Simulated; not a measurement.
# MgO (Fm-3m): Sb_Mg, q = +1

Wanted: the geometry of Sb_Mg at charge +1 in MgO (Fm-3m), and the states that it brings. We take a cell of 54 host atoms with 1 Mg taken out and 1 Sb put in.

Method: plane-wave PAW DFT, r2SCAN; relaxation and single points of a defect supercell at fixed charge in a uniform background.

### 1. The structure

The cell holds 54 atoms: 26 Mg, 27 O and 1 Sb. Cell: a = 8.925 Å, b = 8.925 Å, c = 8.925 Å, α = 60.0°, β = 60.0°, γ = 60.0°. It derives from MgO (space group Fm-3m). Nearest the centre at fractional (0.667, 0.667, 0.333): Sb51 at 0.00 Å, O28 at 2.10 Å, O44 at 2.10 Å, O32 at 2.10 Å, O34 at 2.10 Å, O46 at 2.10 Å, O50 at 2.10 Å, Mg9 at 2.98 Å. The cell carries charge +1.

Screening for the image-charge correction: ε∞ = 3.24, ε0 = 10.37, from a response run on this crystal (DFPT, PBEsol) at that run's own cell.

The cell's shortest repeat is 8.9 Å.

### 2. Geometry, r2SCAN

Random displacements of about 0.05 Å break the site symmetry at the start, so that the relaxation can reach a distorted minimum if there is one. Forces are taken at one point at (¼, ¼, ¼). The cell holds 1 electron fewer than the neutral one, with a uniform background that keeps it neutral on the whole.

The input, qp1.relax/input.yaml:

```yaml
crystal:
  lattice:
    - [0.0, 6.31124291, 6.31124291]
    - [6.31124291, 0.0, 6.31124291]
    - [6.31124291, 6.31124291, 0.0]
  atoms:
    - { symbol: Mg, position: [0.0, 0.0, 0.0] }
    - { symbol: O, position: [0.16666667, 0.16666667, 0.16666667] }
    - { symbol: Mg, position: [0.0, 0.0, 0.33333333] }
    - { symbol: O, position: [0.16666667, 0.16666667, 0.5] }
    - { symbol: Mg, position: [0.0, 0.0, 0.66666667] }
    - { symbol: O, position: [0.16666667, 0.16666667, 0.83333333] }
    - { symbol: Mg, position: [0.0, 0.33333333, 0.0] }
    - { symbol: O, position: [0.16666667, 0.5, 0.16666667] }
    - { symbol: Mg, position: [0.0, 0.33333333, 0.33333333] }
    - { symbol: O, position: [0.16666667, 0.5, 0.5] }
    - { symbol: Mg, position: [0.0, 0.33333333, 0.66666667] }
    - { symbol: O, position: [0.16666667, 0.5, 0.83333333] }
    - { symbol: Mg, position: [0.0, 0.66666667, 0.0] }
    - { symbol: O, position: [0.16666667, 0.83333333, 0.16666667] }
    - { symbol: Mg, position: [0.0, 0.66666667, 0.33333333] }
    - { symbol: O, position: [0.16666667, 0.83333333, 0.5] }
    - { symbol: Mg, position: [0.0, 0.66666667, 0.66666667] }
    - { symbol: O, position: [0.16666667, 0.83333333, 0.83333333] }
    - { symbol: Mg, position: [0.33333333, 0.0, 0.0] }
    - { symbol: O, position: [0.5, 0.16666667, 0.16666667] }
    - { symbol: Mg, position: [0.33333333, 0.0, 0.33333333] }
    - { symbol: O, position: [0.5, 0.16666667, 0.5] }
    - { symbol: Mg, position: [0.33333333, 0.0, 0.66666667] }
    - { symbol: O, position: [0.5, 0.16666667, 0.83333333] }
    - { symbol: Mg, position: [0.33333333, 0.33333333, 0.0] }
    - { symbol: O, position: [0.5, 0.5, 0.16666667] }
    - { symbol: Mg, position: [0.33333333, 0.33333333, 0.33333333] }
    - { symbol: O, position: [0.5, 0.5, 0.5] }
    - { symbol: Mg, position: [0.33333333, 0.33333333, 0.66666667] }
    - { symbol: O, position: [0.5, 0.5, 0.83333333] }
    - { symbol: Mg, position: [0.33333333, 0.66666667, 0.0] }
    - { symbol: O, position: [0.5, 0.83333333, 0.16666667] }
    - { symbol: Mg, position: [0.33333333, 0.66666667, 0.33333333] }
    - { symbol: O, position: [0.5, 0.83333333, 0.5] }
    - { symbol: Mg, position: [0.33333333, 0.66666667, 0.66666667] }
    - { symbol: O, position: [0.5, 0.83333333, 0.83333333] }
    - { symbol: Mg, position: [0.66666667, 0.0, 0.0] }
    - { symbol: O, position: [0.83333333, 0.16666667, 0.16666667] }
    - { symbol: Mg, position: [0.66666667, 0.0, 0.33333333] }
    - { symbol: O, position: [0.83333333, 0.16666667, 0.5] }
    - { symbol: Mg, position: [0.66666667, 0.0, 0.66666667] }
    - { symbol: O, position: [0.83333333, 0.16666667, 0.83333333] }
    - { symbol: Mg, position: [0.66666667, 0.33333333, 0.0] }
    - { symbol: O, position: [0.83333333, 0.5, 0.16666667] }
    - { symbol: Mg, position: [0.66666667, 0.33333333, 0.33333333] }
    - { symbol: O, position: [0.83333333, 0.5, 0.5] }
    - { symbol: Mg, position: [0.66666667, 0.33333333, 0.66666667] }
    - { symbol: O, position: [0.83333333, 0.5, 0.83333333] }
    - { symbol: Mg, position: [0.66666667, 0.66666667, 0.0] }
    - { symbol: O, position: [0.83333333, 0.83333333, 0.16666667] }
    - { symbol: Sb, position: [0.66666667, 0.66666667, 0.33333333] }
    - { symbol: O, position: [0.83333333, 0.83333333, 0.5] }
    - { symbol: Mg, position: [0.66666667, 0.66666667, 0.66666667] }
    - { symbol: O, position: [0.83333333, 0.83333333, 0.83333333] }
  host:
    repeats: [3, 3, 3]
    atoms:
      - { symbol: Mg, position: [0.0, 0.0, 0.0] }
      - { symbol: O, position: [0.5, 0.5, 0.5] }
total_charge: 1
basis:
  ecutwfc: 500
  xc_grid: 2
hamiltonian:
  xc: r2scan
  pseudopotentials: { kind: paw, paw: { folder: soft_1 } }
kpoints:
  mp_grid: { grid: [1, 1, 1], shift: [0.25, 0.25, 0.25] }
scf:
  occupations: { method: fixed }
  max_iter: 80
output:
  forces: true
  charged_corrections:
    epsilon: 3.24
    static_epsilon: 10.37
    defect_position: [0.666667, 0.666667, 0.333333]
relax:
  f_tol: 0.02
  max_steps: 80
  random_displacement: { amplitude: 0.05, seed: 2801 }
checkpoint:
  write: "../qp1.relax.run"
  compress: false
  write_wavefunctions: true
  write_every: 100000
```

Started as:

```console
dft run input.yaml --threads 4 --pin off --max-ram 7536MiB --backend cpu --events-out ev --progress --plain --runs-dir out
```

Numbers of over 12 decimals in the logs are rounded to 6 here.

Output:

```text
[... repeated set-up lines and file paths are left out, and long positions are rounded to six places ...]
Engine: dft, aarch64-unknown-linux-gnu
Pseudopotentials: kind: paw
Pseudopotential: Mg, paw, valence charge 10, recommended cutoff 500 eV (meta_gga), soft_1/Mg.paw
Pseudopotential: O, paw, valence charge 6, recommended cutoff 500 eV (meta_gga), soft_1/O.paw
Pseudopotential: Sb, paw, valence charge 15, recommended cutoff 500 eV (meta_gga), soft_1/Sb.paw
Functional definition: r2SCAN
  parameter k0 = 0.174
  parameter k1 = 0.065
  parameter a1 = 4.9479
  exchange = r2scan_x(k0 = k0, k1 = k1, a1 = a1)
  correlation = r2scan_c
Crystal: 54 atoms, lattice volume = 502.776 Å³
Basis set: ecut = 500 eV, 12675 PW (Γ), exchange–correlation on 144×144×144 points (8 copies of the dense FFT grid, shifted against one another)
Bands: 272, of which v1, the nominal top of the filled ones, is band 218 counted from 1 (217 counted from 0)
Symmetry: 1 space group operations
k-points: 1
Non-local potential: Mg, projectors of the file, l = 0: 3, l = 1: 2, l = 2: 1
Non-local potential: O, projectors of the file, l = 0: 2, l = 1: 2, l = 2: 1
Non-local potential: Sb, projectors of the file, l = 0: 2, l = 1: 2, l = 2: 2, l = 3: 1
PAW form: soft (Blöchl's): semilocal exchange-correlation on the pseudo side does not see the compensation charge
PAW frozen core: Mg, regenerated for the run's functional (the file was generated under x = pbe(κ = 0.804, μ = 0.219515), c = pbe(β = 0.066725))
PAW frozen core: O, regenerated for the run's functional (the file was generated under x = pbe(κ = 0.804, μ = 0.219515), c = pbe(β = 0.066725))
PAW frozen core: Sb, regenerated for the run's functional (the file was generated under x = pbe(κ = 0.804, μ = 0.219515), c = pbe(β = 0.066725))
PAW one-centre angular grid: Mg, 302 points (default); XC on 224 Gauss nodes
PAW one-centre angular grid: O, 302 points (default); XC on 160 Gauss nodes
PAW one-centre angular grid: Sb, 590 points (default); XC on 160 Gauss nodes
Initial density: superposition of atomic densities (chi_scale 0.1, normalization cell, long waves kept (reshape's long-wave potential 0.13 eV rms))
Initial wavefunctions: pseudopotential atomic-orbital guess
Functional: x = r2scan, c = r2scan; τ floored in thin density (d = 2e-4 eV/Å³)
SCF iter   1: F=—  HF=-72019.093628 eV  |F-HF|=—  |Δ(HF+E_count)|=         —  Δρ=8.47e-2  dr2=2.50e1  dr2_τ=2.06e0  ethr=3.10e-3  ⟨swp⟩=5.0  Hψ=784  notcnv=0  defer=51
preconditioner: auto → Resta (q_TF=auto, 2.664 Å⁻¹)  ε∞=3.1  [insulator: Δε(μ)=1.713 eV  Ē_g=17.072 eV  n_scr=168 (ndim 8)  ℏωp=24.5 eV  f_vac=0.000  ε∞_Penn≈3.1]
SCF iter   2: F=—  HF=-72023.894599 eV  |F-HF|=—  |Δ(HF+E_count)|=    4.80e0  Δρ=4.33e-2  dr2=6.04e0  dr2_τ=3.10e-1  ethr=3.10e-3  ⟨swp⟩=2.0  Hψ=488  notcnv=0  defer=49
SCF iter   3: F=—  HF=-72027.533233 eV  |F-HF|=—  |Δ(HF+E_count)|=    3.64e0  Δρ=1.29e-2  dr2=6.24e-1  dr2_τ=7.27e-2  ethr=1.39e-3  ⟨swp⟩=2.0  Hψ=445  notcnv=0  defer=50
SCF iter   4: F=—  HF=-72027.790925 eV  |F-HF|=—  |Δ(HF+E_count)|=   2.58e-1  Δρ=4.71e-3  dr2=7.48e-2  dr2_τ=1.19e-2  ethr=1.43e-4  ⟨swp⟩=3.0  Hψ=337  notcnv=0  defer=52
SCF iter   5: F=—  HF=-72027.802189 eV  |F-HF|=—  |Δ(HF+E_count)|=   1.13e-2  Δρ=1.00e-3  dr2=3.27e-3  dr2_τ=2.59e-4  ethr=1.72e-5  ⟨swp⟩=3.0  Hψ=403  notcnv=0  defer=52
SCF iter   6: F=—  HF=-72027.805562 eV  |F-HF|=—  |Δ(HF+E_count)|=   3.37e-3  Δρ=3.46e-4  dr2=3.55e-4  dr2_τ=2.77e-5  ethr=7.51e-7  ⟨swp⟩=2.0  Hψ=338  notcnv=0  defer=52
SCF iter   7: F=—  HF=-72027.805962 eV  |F-HF|=—  |Δ(HF+E_count)|=   4.00e-4  Δρ=1.12e-4  dr2=4.46e-5  dr2_τ=5.82e-6  ethr=8.14e-8  ⟨swp⟩=2.0  Hψ=336  notcnv=0  defer=52
SCF iter   8: F=-72027.805958 eV  HF=-72027.805956 eV  |F-HF|=1.30e-6  |Δ(HF+E_count)|=   5.47e-6  Δρ=2.71e-5  dr2=1.90e-6  dr2_τ=3.01e-7  ethr=2.29e-9  ⟨swp⟩=5.0  Hψ=827  notcnv=0
SCF 1 converged in 8 iterations: F = -72027.805958 eV  dr2 = 1.90e-6
  greatest PAW one-centre occupation: 1.000 electrons in one spin orbital (limit 2), on the Mg atom at site 30 (counted from 0), in its partial waves of l = 0
relax step   1: F+E_penalty+E_count = -72027.80595760 eV  Δ(F+E_penalty+E_count) = +0.000e0 eV  max|allowed force component| = 3.225e0 eV/Å  Δτ_max = 0.0000 Å  (8 SCF iters, dr2 threshold 1.00e-5 eV, accepted)
[... the SCF cycles and remarks between the steps are left out from here to the last step ...]
relax step   2: F+E_penalty+E_count = -72029.76009409 eV  Δ(F+E_penalty+E_count) = -1.954e0 eV  max|allowed force component| = 8.770e-1 eV/Å  Δτ_max = 0.1244 Å  (7 SCF iters, dr2 threshold 1.00e-4 eV, accepted)
relax step   3: F+E_penalty+E_count = -72030.21534879 eV  Δ(F+E_penalty+E_count) = -4.553e-1 eV  max|allowed force component| = 2.281e-2 eV/Å  Δτ_max = 0.0632 Å  (6 SCF iters, dr2 threshold 4.81e-5 eV, accepted)
relax step   4: F+E_penalty+E_count = -72030.21535567 eV  Δ(F+E_penalty+E_count) = -6.884e-6 eV  max|allowed force component| = 2.323e-2 eV/Å  Δτ_max = 0.0000 Å  (4 SCF iters, accepted)
SCF iter   1: F=—  HF=-72030.215111 eV  |F-HF|=—  |Δ(HF+E_count)|=         —  Δρ=4.04e-4  dr2=8.35e-4  dr2_τ=4.62e-3  ethr=1.92e-6  ⟨swp⟩=5.0  Hψ=487  notcnv=0  defer=52
SCF iter   2: F=—  HF=-72030.215118 eV  |F-HF|=—  |Δ(HF+E_count)|=   6.63e-6  Δρ=2.16e-4  dr2=1.76e-4  dr2_τ=1.85e-5  ethr=1.92e-7  ⟨swp⟩=2.0  Hψ=407  notcnv=0  defer=52
SCF iter   3: F=—  HF=-72030.215124 eV  |F-HF|=—  |Δ(HF+E_count)|=   6.23e-6  Δρ=8.42e-5  dr2=3.57e-5  dr2_τ=4.28e-6  ethr=4.03e-8  ⟨swp⟩=2.0  Hψ=336  notcnv=0  defer=50
SCF iter   4: F=—  HF=-72030.215681 eV  |F-HF|=—  |Δ(HF+E_count)|=   5.57e-4  Δρ=2.18e-5  dr2=1.51e-6  dr2_τ=1.44e-7  ethr=8.20e-9  ⟨swp⟩=2.0  Hψ=336  notcnv=0  defer=50
SCF iter   5: F=—  HF=-72030.215682 eV  |F-HF|=—  |Δ(HF+E_count)|=   6.55e-7  Δρ=6.91e-6  dr2=1.99e-7  dr2_τ=2.84e-8  ethr=3.47e-10  ⟨swp⟩=2.0  Hψ=336  notcnv=0  defer=50
SCF iter   6: F=-72030.215682 eV  HF=-72030.215682 eV  |F-HF|=3.25e-9  |Δ(HF+E_count)|=   6.14e-9  Δρ=2.53e-6  dr2=2.24e-8  dr2_τ=3.02e-9  ethr=2.29e-11  ⟨swp⟩=4.0  Hψ=826  notcnv=0
SCF 5 converged in 6 iterations: F = -72030.215682 eV  dr2 = 2.24e-8
relax step   5: F+E_penalty+E_count = -72030.21568155 eV  Δ(F+E_penalty+E_count) = -3.259e-4 eV  max|allowed force component| = 1.678e-2 eV/Å  Δτ_max = 0.0048 Å  (6 SCF iters, accepted)
NSCF: frozen V_eff on 1 k-points
the band table was solved once a step of the walk had ended and its energy, with any forces and stress, was formed, with the checks that follow a solve (1140 applications of the Hamiltonian). They found nothing against the state; [...]
iter 1 solved again at ethr=5.13e-12 eV; its pass at ethr=3.10e-3 eV (dr2=2.24e-8 eV) is discarded
SCF iter   1: F=—  HF=-72030.215682 eV  |F-HF|=—  |Δ(HF+E_count)|=         —  Δρ=2.53e-6  dr2=2.24e-8  dr2_τ=3.01e-9  ethr=5.13e-12  ⟨swp⟩=1.0  Hψ=755  notcnv=0
SCF iter   2: F=-72030.215682 eV  HF=-72030.215682 eV  |F-HF|=2.33e-9  |Δ(HF+E_count)|=   1.75e-9  Δρ=1.12e-6  dr2=4.42e-9  dr2_τ=5.21e-10  ethr=5.13e-12  ⟨swp⟩=3.0  Hψ=608  notcnv=0
SCF 6 converged in 2 iterations: F = -72030.215682 eV  dr2 = 4.42e-9
NSCF: frozen V_eff on 1 k-points
the band table was solved once a step of the walk had ended and its energy, with any forces and stress, was formed, with the checks that follow a solve (796 applications of the Hamiltonian). They found nothing against the state; [...]
SCF converged after 2 iterations
Free energy (F): -72030.215682 eV
Harris-Foulkes:  -72030.215682 eV  (|F-HF|=2.33e-9)
Internal energy: -72030.215682 eV  (E = F + TS)
E sigma→0 (E₀):  -72030.215682 eV
Fermi energy:    10.450585 eV
--- Per-component energies (eV) ---
  E_band       = -8107.480786
  E_kinetic    = 6696.529221
  E_local      = -45201.536219  (includes V_loc(G=0)·N_el)
  E_nonlocal   = 6852.121829
  E_hartree    = 15136.630949
  E_xc         = -2727.958275
  E_vxc        = -3894.003131  (∫ρ·V_xc dr)
  E_paw        = -16923.741091  (= ΣΔE_a)
  E_vpaw       = -3081.797089  (= ΣTr[D̂ρ^β])
  E_aug_tail   = 0.007421  (compensation charges beyond the density's cutoff)
  E_vtau       = 247.935091  (kinetic-family band-sum trace: ∫τ·v_τ [+ j·A + Jᵃ·Aᵃ] dr)
  E_ewald      = -35861.231753
  E_core_change = -1.037763  (= ΣΔE_core)
  E_smearing   = -0.000000  (= −TS)
  E_closure    = -0.000000  (closes the sum)
  E_deformation_potential = 18.757095  (in the stress; not in F)
  Σ components = -72030.215682   (vs F -72030.215682, Δ=0.00e0)
--- Forces (eV/Å), atoms counted from 1 ---
  atom   1  Mg    -0.00007677     0.00181693     0.00087626
  atom   2  O      0.00168942     0.00135788     0.00002749
  [... 25 atoms left out ...]
  atom  28  O     -0.00239492    -0.01672852     0.00321453
  [... 3 atoms left out ...]
  atom  32  O     -0.01157905     0.00384856    -0.01607729
  [... 1 atom left out ...]
  atom  34  O     -0.00271826     0.01123405     0.00206296
  atom  35  Mg     0.00030761    -0.00076080    -0.00109875
  [... 8 atoms left out ...]
  atom  44  O      0.00309927    -0.01133511    -0.00204790
  [... 1 atom left out ...]
  atom  46  O      0.01031331    -0.00344882     0.01667079
  atom  47  Mg     0.00048024    -0.00364054     0.00399379
  [... 2 atoms left out ...]
  atom  50  O      0.00143061     0.01631250    -0.00251537
  atom  51  Sb    -0.00067212     0.00040231     0.00085559
  [... 1 atom left out ...]
  atom  53  Mg     0.00276718     0.00337008     0.00262969
  [... 1 atom left out ...]
  max |Σ_I F_I| component: 1.36e-2 eV/Å
--- Charged-cell corrections in eV (Makov–Payne, q = +1.000 e, ε = 10.370) ---
  F (periodic)     = -72030.215682  (uncorrected; the corrections below are reported, never added to it)
  E_corr1          = +0.252188  (monopole, q²α_M/2εL)
  F Makov-Payne    = -72029.963494  (F + E_corr1; no measured alignment; for a localised charge, not one spread in a band: unchecked)
  no potential alignment in this run, which stands beside a crystal: run the host's input off dft write-host-input, and read the two finished runs by dft place-levels (neither reads a slab, a wire or a sheet, whose cell leaves a vacuum)
--- Band table (eV) ---
  k-point 0: bands = ["-66.7907", "-66.7890", "-66.7883", "-66.7871", [... 264 left out ...] "21.6555", "21.7654", "21.7755", "21.8134"]
--- Relaxed structure (5 steps of the walk, 5 accepted, 0 SCFs on fresh bases) ---
  F+E_penalty+E_count = -72030.21568155 eV   max|allowed force component| = 1.678e-2 eV/Å
  atoms:
    - { symbol: Mg, position: [0.002980, 0.002028, -0.002861] }
    - { symbol: O, position: [0.167002, 0.166030, 0.165942] }
    [... 25 atoms left out ...]
    - { symbol: O, position: [0.491751, 0.490481, 0.508968] }
    [... 3 atoms left out ...]
    - { symbol: O, position: [0.491642, 0.842000, 0.157648] }
    [... 1 atom left out ...]
    - { symbol: O, position: [0.491261, 0.841598, 0.508458] }
    - { symbol: Mg, position: [0.326854, 0.666059, 0.673338] }
    [... 8 atoms left out ...]
    - { symbol: O, position: [0.842792, 0.490537, 0.157810] }
    [... 1 atom left out ...]
    - { symbol: O, position: [0.842374, 0.490157, 0.508627] }
    - { symbol: Mg, position: [0.667046, 0.325760, 0.673379] }
    [... 2 atoms left out ...]
    - { symbol: O, position: [0.842282, 0.841652, 0.157323] }
    - { symbol: Sb, position: [0.667008, 0.666067, 0.333144] }
    [... 1 atom left out ...]
    - { symbol: Mg, position: [0.666941, 0.665994, 0.673304] }
    [... 1 atom left out ...]
```

Wall time 54 s (4 threads of Arm Neoverse V2, shared host); peak memory 1.5 GiB; 3.4 min of CPU time.

Relaxation path:

| step | energy less that of the first step (eV) | largest force component (eV/Å) |
| --- | --- | --- |
| 1 | 0.0000 | 3.2248 |
| 2 | -1.9541 | 0.8770 |
| 3 | -2.4094 | 0.0228 |
| 4 | -2.4094 | 0.0232 |
| 5 | -2.4097 | 0.0168 |

The atoms that moved most (Å, from the sites as typed, ahead of the random displacement, the mean shift of all atoms taken out):

| atom | dx | dy | dz | length |
| --- | --- | --- | --- | --- |
| O32 | 0.003 | -0.111 | 0.003 | 0.111 |
| O34 | 0.111 | -0.003 | -0.001 | 0.111 |
| O28 | 0.002 | 0.004 | -0.111 | 0.111 |
| O46 | -0.003 | 0.111 | -0.004 | 0.111 |
| O50 | -0.001 | -0.003 | 0.111 | 0.111 |
| O44 | -0.111 | 0.003 | 0.002 | 0.111 |
| Mg47 | 0.000 | 0.044 | -0.044 | 0.062 |
| Mg37 | 0.000 | -0.044 | 0.044 | 0.062 |

The largest force component ends at 0.0168 eV/Å, within the tolerance of 0.02 eV/Å. The energy fell by 2.41 eV, counted from the randomly displaced start.

Neighbours of Sb51 at the end:

| atom | distance (Å) |
| --- | --- |
| O28 | 2.214 |
| O34 | 2.214 |
| O46 | 2.214 |
| O50 | 2.214 |
| O32 | 2.214 |
| O44 | 2.214 |
| Mg33 | 3.035 |
| Mg15 | 3.035 |
| Mg49 | 3.035 |
| Mg53 | 3.035 |
| Mg39 | 3.036 |
| Mg45 | 3.036 |
| Mg35 | 3.036 |
| Mg13 | 3.037 |
| Mg21 | 3.037 |
| Mg9 | 3.037 |

(Part 1 of 2 ends here.)

[Logs are printed without paths, hosts, clocks, repeated set-up lines and the standing remarks that a program may print on its own settings, such as how far it seeks lower states.]

[Hosts, paths, dates, database ids (printed as entryN), source tags and the programs' standing remarks are cut or masked in the printed files.]

[A defect's name tells the site on which it was built; relaxed atoms can leave that site.]

[For some hosts the program warned that the k-mesh of the response run may be too coarse for force constants and the static dielectric constant; such warnings are not shown here.]
